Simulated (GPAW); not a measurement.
# Bands by layer and vacuum level of the (110) face of fcc Ca (8-atom slab), part 2 of 3

Aim: the bands that angle-resolved photoemission would see on the (110) face of fcc Ca (8-atom slab), and the vacuum level.

GPAW 26.7.0; DFT, PBEsol, PAW datasets of GPAW, plane waves, scalar-relativistic.

So far, work function, upper face (eV): step 2 (relaxation) 2.84.

## Step 3: Layer-resolved bands, DOS and potential

This is the main run. States are solved along the surface zone's path and weighed by where they lie along the normal, since photoemission sees the top layers.

File run.py:

```python
import json
import numpy as np
from ase import Atoms
from ase.parallel import paropen
from gpaw import GPAW, PW, FermiDirac, Mixer, MixerDif, setup_paths

setup_paths.insert(0, '.')
atoms = Atoms(['Ca', 'Ca', 'Ca', 'Ca', 'Ca', 'Ca', 'Ca', 'Ca'],
              cell=[[5.5884, 0.0, 0.0], [0.0, 3.951596, 0.0], [0.0, 0.0, 29.830584]],
              scaled_positions=[[1.0, 0.0, 0.721607], [0.5, 0.5, 0.66066], [1.0, -0.0, 0.596733], [0.5, 0.5, 0.533117], [1.0, 0.0, 0.466883], [0.5, 0.5, 0.403318], [1.0, 0.0, 0.339353], [0.5, 0.5, 0.278341]],
              pbc=(True, True, True))
params = dict(mode=PW(420),
              xc='PBEsol',
              kpts={'size': (8, 10, 1), 'gamma': True},
              occupations=FermiDirac(0.05),
              nbands=-20,
              maxiter=200,
              txt='gs.txt',
              mixer=Mixer(0.05, 8, 80))
atoms.calc = calc = GPAW(**params)
atoms.get_potential_energy()
ef = calc.get_fermi_level()
nk, ns = len(calc.get_ibz_k_points()), calc.get_number_of_spins()
out = dict(free=atoms.get_potential_energy(force_consistent=True), ef=ef, nel=calc.get_number_of_electrons(), cell=atoms.cell[:], frac=atoms.get_scaled_positions(wrap=False),
           eig=[[calc.get_eigenvalues(k, s) for k in range(nk)] for s in range(ns)], forces=atoms.get_forces(apply_constraint=False))
out['v'] = calc.get_electrostatic_potential().mean(axis=(0, 1))
out['site_potential'] = calc.get_atomic_electrostatic_potentials()
dos = calc.dos(shift_fermi_level=False)
e = ef + np.arange(-30, 12, 0.05)
out['e'], out['dos'] = e - ef, dos.raw_dos(e, width=0.15)
kpts = [[0.5, 0.0, 0.0], [0.45, 0.0, 0.0], [0.4, 0.0, 0.0], [0.35, 0.0, 0.0], ..., [0.5, 0.035714, 0.0]]  # list cut here
bands = calc.fixed_density(kpts=kpts, symmetry='off', txt='bands.txt', convergence={'bands': -5})
out['band_e'] = [[bands.get_eigenvalues(k, s) for k in range(len(kpts))] for s in range(ns)]
bands.write('bands.gpw', mode='all')
with paropen('out.json', 'w') as f:
    json.dump(out, f, default=lambda a: a.tolist())
```

The run is started by

```
> gpaw-setup -f PBEsol Ca > setup.log
> OMP_NUM_THREADS=1 mpirun -n 4 gpaw python run.py > run.log
```

What it wrote:

```text
__  _  _
 | _ |_)|_||  |
 |__||  | ||/\| - 26.7.0

units:  Angstrom and eV
cores:  4
OpenMP: True

Versions:

Paths:

Git-hashes:

OMP_NUM_THREADS: 1

Environment variables:
  GPAW_CPUPY:          False
  GPAW_DEBUG:          False
  GPAW_MPI_BACKEND:    cgpaw
  GPAW_MPI_OPTIONS:    None
  GPAW_NO_C_EXTENSION: False
  GPAW_NO_GPU_MPI:     False
  GPAW_TRACE:          False
  GPAW_USE_GPUS:       False

Input parameters:
  mode=PW(ecut=420.0),
  kpts=MonkhorstPack(size=(8, 10, 1), gamma=True),
  maxiter=200,
  mixer=Pulay(name='pulay', nmaxold=8, beta=0.05, weight=80, sigma=0.015, g_ss=None),
  nbands=-20,
  occupations=Occupations(name='fermi-dirac', width=0.05, fixmagmom=False),
  xc=XC(name='PBEsol')

Diagonalizing LCAO Hamiltonian
Converting LCAO to pw mode
   .-------------.
  /|             |
 * |             |
 | |             |
 | |             |
 | |             |
 | |             |
 | |             |
 | |             |
 | |             |
 | |             |
 | |             |
 Ca|             |
 | |             |
 | |     Ca      |
 | |             |
 | |             |
 Ca|             |
 | |     Ca      |
 | |             |
 | |             |
 | |             |
 Ca|             |
 | |     Ca      |
 | |             |
 | |             |
 Ca|             |
 | |             |
 | |     Ca      |
 | |             |
 | |             |
 | |             |
 | |             |
 | |             |
 | |             |
 | |             |
 | |             |
 | .-------------.
 |/             /
 *-------------*

Atoms  # Å, Bohr magnetons
|   | symbol |        x |        y |         z |    initial magnetic moments |
|---|--------|----------|----------|-----------|-----------------------------|
| 0 |     Ca | 5.588400 | 0.000000 | 21.525958 | ( 0.0000,  0.0000,  0.0000) |
| 1 |     Ca | 2.794200 | 1.975798 | 19.707874 | ( 0.0000,  0.0000,  0.0000) |
| 2 |     Ca | 5.588400 | 0.000000 | 17.800894 | ( 0.0000,  0.0000,  0.0000) |
| 3 |     Ca | 2.794200 | 1.975798 | 15.903191 | ( 0.0000,  0.0000,  0.0000) |
| 4 |     Ca | 5.588400 | 0.000000 | 13.927393 | ( 0.0000,  0.0000,  0.0000) |
| 5 |     Ca | 2.794200 | 1.975798 | 12.031211 | ( 0.0000,  0.0000,  0.0000) |
| 6 |     Ca | 5.588400 | 0.000000 | 10.123098 | ( 0.0000,  0.0000,  0.0000) |
| 7 |     Ca | 2.794200 | 1.975798 |  8.303075 | ( 0.0000,  0.0000,  0.0000) |

Unit cell  # Å
| periodic |        x |        y |         z |   lengths |    angles |
|----------|----------|----------|-----------|-----------|-----------|
|      yes | 5.588400 | 0.000000 |  0.000000 |  5.588400 | 90.000000 |
|      yes | 0.000000 | 3.951596 |  0.000000 |  3.951596 | 90.000000 |
|      yes | 0.000000 | 0.000000 | 29.830584 | 29.830584 | 90.000000 |

Number of symmetries: 4
Symmetry operations  # r_c * U_cc + t_c -> r_c
|   | kind |            matrix            |
|---|------|------------------------------|
| 0 |  E   |  1, 0, 0,  0, 1, 0,  0, 0, 1 |
| 1 |  σ   |  1, 0, 0,  0,-1, 0,  0, 0, 1 |
| 2 |  σ   | -1, 0, 0,  0, 1, 0,  0, 0, 1 |
| 3 |  C2  | -1, 0, 0,  0,-1, 0,  0, 0, 1 |

BZ-sampling:
  Number of BZ points: 80
  Number of IBZ points: 30

  Monkhorst-Pack size: [8, 10, 1]
  Monkhorst-Pack shift: [0.0625, 0.05, 0.0]

K-points  # in reciprocal-cell coordinates
|     |                                coordinates |     weight |
|-----|--------------------------------------------|------------|
|   0 | (  0.00000000,   0.00000000,   0.00000000) | 0.01250000 |
|   1 | (  0.00000000,   0.10000000,   0.00000000) | 0.02500000 |
|   2 | (  0.00000000,   0.20000000,   0.00000000) | 0.02500000 |
|   3 | (  0.00000000,   0.30000000,   0.00000000) | 0.02500000 |
|   4 | (  0.00000000,   0.40000000,   0.00000000) | 0.02500000 |
|   5 | (  0.00000000,   0.50000000,   0.00000000) | 0.01250000 |
|   6 | (  0.12500000,   0.00000000,   0.00000000) | 0.02500000 |
|   7 | (  0.12500000,   0.10000000,   0.00000000) | 0.05000000 |
|   8 | (  0.12500000,   0.20000000,   0.00000000) | 0.05000000 |
|   9 | (  0.12500000,   0.30000000,   0.00000000) | 0.05000000 |
| ... |                                            |            |
|  29 | (  0.50000000,   0.50000000,   0.00000000) | 0.01250000 |

Plane wave coefficients: 12941
Cutoff: 420.0 eV

Spin-components: 1 (collinear spins)
Bands:           60
Projectors:      40
Spin-degeneracy: 2
Datatype:        complex128

  Storage: CPU
  Wave functions: 372_700_800 bytes (93_175_200 per core)
  Projectors: 136_656_960 bytes (34_164_240 per core)

Parallelization:
  kpt:    4
  domain: 1
  band:   1

Density:
  Valence electrons: 80.0
  Components: 1
  Grid points: [ 27  20 144]
  Charge: 0.0  # |e|

Potential:
  Grid points: [ 27  20 144]

species:
  Ca:
    name:    Calcium
    Z:       20.0
    valence: 10
    core:    10
    charge:  0.0  # [|e|]
    compensation charges:
      type: gauss
      rc: 0.37  # [Å]
      lmax: 2
    cutoffs:
      filter: 2.10  # [Å]
      core: 1.17  # [Å]
    projectors
    | kind |    occ | energy [eV] | rcut [Å] |
    |------|--------|-------------|----------|
    |   3s |  2.000 |     -46.952 |    1.175 |
    |   4s |  2.000 |      -3.764 |    1.175 |
    |   3p |  6.000 |     -27.950 |    1.154 |
    |    p |        |      -0.738 |    1.154 |
    |    d |        |       0.000 |    0.937 |

    Using partial waves for Ca as LCAO basis

Reference energy: -147900.420634  # eV

eigensolver:
  PPCG
  Converge bands: occupied
  niter=2

density mixing:
  Pulay-Mixer
  Linear mixing parameters: 0.05
  Old densities: 8
  Fourier metric: weight=80, sigma=0.015

occupation numbers:
  Fermi-Dirac:
    width: 0.0500  # eV

poisson solver:
  ecut: 3360.0  # eV

xc functional:
  name: PBEsol with 2 nearest neighbor stencil

Initialization done in: 4.248 s

convergence criteria:
- Maximum [total energy] change in last 3 cyles: 0.0005 eV / valence electron
- Maximum integral of absolute [dens]ity change: 0.0001 electrons / valence electron
- Maximum integral of absolute [eigenst]ate change: 4e-08 eV^2 / valence electron
maximum number of iterations: 200

SCF iterations
|iter     |     time |      energy | eigst |  dens |
|---------|----------|-------------|-------|-------|
|iter:   1|       0s |  -14.062351 | +0.20 |       |
|iter:   2|       5s |  -16.069801 | -0.64 | -1.48 |
|iter:   3|      11s |  -16.495772 | -1.31 | -1.50 |
|iter:   4|      17s |  -16.325653 | -1.94 | -1.45 |
|iter:   5|      23s |  -16.220974 | -2.47 | -1.53 |
|iter:   6|      28s |  -16.177616 | -2.91 | -1.58 |
|iter:   7|      34s |  -16.116384 | -2.81 | -1.63 |
|iter:   8|      40s |  -16.123641 | -3.43 | -1.75 |
|iter:   9|      46s |  -16.121938c| -3.05 | -1.81 |
|iter:  10|      52s |  -16.120995c| -4.09 | -2.17 |
|iter:  11|      58s |  -16.125018c| -4.48 | -2.25 |
|iter:  12|      64s |  -16.125194c| -4.39 | -2.43 |
|iter:  13|      70s |  -16.125694c| -5.22 | -2.67 |
|iter:  14|      75s |  -16.125996c| -5.45 | -2.85 |
|iter:  15|      81s |  -16.126093c| -5.70 | -3.05 |
|iter:  16|      87s |  -16.126114c| -6.34 | -3.43 |
|iter:  17|      93s |  -16.126129c| -6.91 | -3.54 |
|iter:  18|      99s |  -16.126133c| -6.94 | -3.64 |
|iter:  19|     105s |  -16.126137c| -7.72c| -3.86 |
|iter:  20|     110s |  -16.126139c| -7.83c| -3.94 |
|iter:  21|     113s |  -16.126142c| -7.84c| -4.07c|

Converged in 21 steps
SCF loop duration: 119.341 s (5.683 s/step)
Energy contributions relative to reference atoms: (reference = -147900.420634)

Energy contributions:
  Kinetic:          -2.800329
  Coulomb:          19.181214
  Zero:             -3.983368
  External:          0.000000
  Xc:              -28.474639
  Entropy:          -0.098041
  Spinorbit:         0.000000
  ----------------------------
  Free energy:     -16.175163
  Extrapolated:    -16.126142

dipole moment: (-74.110646, -52.404147, 0.000066)  # |e|*Ang

Fermi level: 0.371
Eigenvalues  # (at kpt = [0.000, 0.000, 0.000])
| band index |      eig [eV] | occ [0-2] |
|------------|---------------|-----------|
|          0 |       -42.209 |     2.000 |
|        ... |               |           |
|         32 |        -3.539 |     2.000 |
|         33 |        -3.159 |     2.000 |
|         34 |        -2.513 |     2.000 |
|         35 |        -1.690 |     2.000 |
|         36 |        -0.785 |     2.000 |
|         37 |        -0.025 |     1.999 |
|         38 |         0.047 |     1.997 |
|         39 |         0.279 |     1.727 |
|         40 |         0.649 |     0.008 |
|         41 |         0.728 |     0.002 |
|         42 |         0.965 |     0.000 |
|         43 |         1.047 |     0.000 |
|         44 |         1.073 |     0.000 |
|         45 |         1.157 |     0.000 |
|         46 |         1.308 |     0.000 |
|         47 |         1.359 |     0.000 |
|        ... |               |           |
|         59 |         2.861 |     0.000 |

No gap
No difference between direct/indirect transitions

Forces  # eV/Ang
|       x |       y |        z |
|---------|---------|----------|
| 0.00000 | 0.00000 |  0.01271 |  # Ca   0
| 0.00000 | 0.00000 | -0.03325 |  # Ca   1
| 0.00000 | 0.00000 |  0.00474 |  # Ca   2
| 0.00000 | 0.00000 | -0.07063 |  # Ca   3
| 0.00000 | 0.00000 |  0.07158 |  # Ca   4
| 0.00000 | 0.00000 | -0.00686 |  # Ca   5
| 0.00000 | 0.00000 |  0.03248 |  # Ca   6
| 0.00000 | 0.00000 | -0.01137 |  # Ca   7

Force computation time: 0.706  # s
```

Elapsed: 20 min, on 4 MPI ranks of Intel Xeon Platinum 8488C (Sapphire Rapids), shared host.

This step gave:

* free energy: -16.18 eV
* Fermi energy: 0.3710 eV
* work function, upper face: 2.854 eV
* work function, lower face: 2.854 eV
* DOS at the Fermi level: 11.66 states/eV/cell

A(k,E), total over k along the path and E. Zero: Fermi level.

Ten even steps from '_' (0.0 eV⁻¹) to '@' (14.3 eV⁻¹), each cell a mean:
```
++++++****++====++++******++****++====--------==++++++++++++
------==++**######**####%%@@@@@@##**++++==++****####++------
----------======++++********++**##@@%%**++++**##++----------
::::::::::::::::----====--::......--++##%%%%**==..::::::::::
______..::--::::::......----------------====--::::::________
__..::::::______......__..::------------------::::..::::..__
::::::::........______..__..--====----..____::--::::::..::::
::::::..__________....__..........____________..----::::::::
::::____........______......______________________::----::::
--......__________..__....__________________________..::----
__....__........____....____________________________________
____..................______________________________________
________..........__________________________________________
____________________________________________________________
____________________________________________________________
____________________________________________________________
____________________________________________________________
____________________________________________________________
____________________________________________________________
____________________________________________________________
____________________________________________________________
____________________________________________________________
```
Columns: k along the path (Å⁻¹) from 0 to 2.71; rows upwards: E (eV) from -7.7 to 1.40.

A(k,E), top over k along the path and E. Zero: Fermi level.

Values in eV⁻¹, 12 rows by 16 columns, each cell a mean:
```
2.02 2.26 2.45 2.35 2.37 2.65 2.78 2.70 2.56 2.08 1.87 1.89 2.09 2.34 2.10 2.01
1.39 1.29 1.22 1.50 1.73 2.20 2.26 2.07 2.19 2.54 2.57 2.44 2.39 1.55 1.45 1.42
0.36 0.58 0.98 0.86 0.74 0.62 0.88 1.24 1.25 1.23 1.65 1.77 1.05 0.74 0.40 0.32
0.83 0.91 0.47 0.39 0.37 0.33 0.42 0.85 1.10 0.97 0.54 0.48 1.02 1.02 0.96 0.75
1.05 0.49 0.35 0.34 0.34 0.38 0.52 0.36 0.12 0.08 0.06 0.05 0.17 0.79 1.07 1.22
0.56 0.54 0.43 0.41 0.43 0.51 0.34 0.05 0.03 0.03 0.02 0.02 0.03 0.07 0.27 0.50
0.06 0.30 0.50 0.49 0.49 0.24 0.04 0.02 0.02 0.02 0.01 0.01 0.02 0.02 0.03 0.04
0.02 0.03 0.07 0.11 0.06 0.02 0.01 0.01 0.01 0.01 0.01 0.01 0.01 0.01 0.02 0.02
0.01 0.01 0.02 0.02 0.01 0.01 0.01 0.01 0.01 0.01 0.01 0.01 0.01 0.01 0.01 0.01
0.01 0.01 0.01 0.01 0.01 0.01 0.01 0.01 0.01 0.01 0.01 0.01 0.01 0.01 0.01 0.01
0.01 0.01 0.01 0.01 0.01 0.01 0.00 0.00 0.00 0.00 0.00 0.00 0.00 0.00 0.01 0.01
0.00 0.00 0.00 0.00 0.00 0.00 0.00 0.00 0.00 0.00 0.00 0.00 0.00 0.00 0.00 0.00
```
Columns: k along the path (Å⁻¹) from 0 to 2.71; rows upwards: E (eV) from -7.7 to 1.40.

A(k,E), middle over k along the path and E. Zero: Fermi level.

Values in eV⁻¹, 12 rows by 16 columns, each cell a mean:
```
1.82 1.84 2.31 2.56 2.57 2.69 3.28 4.13 3.79 2.12 1.60 1.56 2.35 3.13 2.13 1.89
1.16 1.34 1.69 1.85 2.05 2.80 2.64 1.68 2.00 3.27 3.46 3.31 2.98 1.39 1.18 1.16
0.35 0.65 1.13 1.09 1.00 0.74 1.16 1.55 1.57 1.64 2.18 2.45 1.43 1.02 0.50 0.31
1.14 1.16 0.57 0.36 0.35 0.40 0.57 1.26 1.74 1.65 1.30 1.20 1.48 1.11 1.23 1.08
1.17 0.73 0.45 0.44 0.44 0.46 0.55 0.67 0.28 0.16 0.09 0.09 0.44 1.44 1.23 1.12
1.02 0.50 0.46 0.45 0.46 0.50 0.65 0.10 0.05 0.04 0.04 0.04 0.05 0.13 0.75 1.23
0.13 0.65 0.69 0.57 0.71 0.57 0.08 0.03 0.02 0.02 0.02 0.02 0.02 0.03 0.05 0.07
0.03 0.05 0.17 0.32 0.14 0.04 0.02 0.02 0.01 0.01 0.01 0.01 0.01 0.02 0.02 0.02
0.01 0.02 0.02 0.03 0.02 0.02 0.01 0.01 0.01 0.01 0.01 0.01 0.01 0.01 0.01 0.01
0.01 0.01 0.01 0.01 0.01 0.01 0.01 0.01 0.01 0.01 0.01 0.01 0.01 0.01 0.01 0.01
0.01 0.01 0.01 0.01 0.01 0.01 0.01 0.01 0.01 0.01 0.01 0.01 0.01 0.01 0.01 0.01
0.00 0.01 0.01 0.01 0.01 0.01 0.00 0.00 0.00 0.00 0.00 0.00 0.00 0.00 0.00 0.00
```
Columns: k along the path (Å⁻¹) from 0 to 2.71; rows upwards: E (eV) from -7.7 to 1.40.

[end of part 2 of 3]

[Logs are printed without paths, hosts, clocks, repeated set-up lines and the standing remarks that a program may print on its own settings, such as how far it seeks lower states.]

[Hosts, paths, dates, database ids (printed as entryN), source tags and the programs' standing remarks are cut or masked in the printed files.]

[Maps of the electrostatic potential energy from the unnamed code leave out the sawtooth potential of an applied field or a dipole correction, so their vacuum need not be flat; work functions include it.]
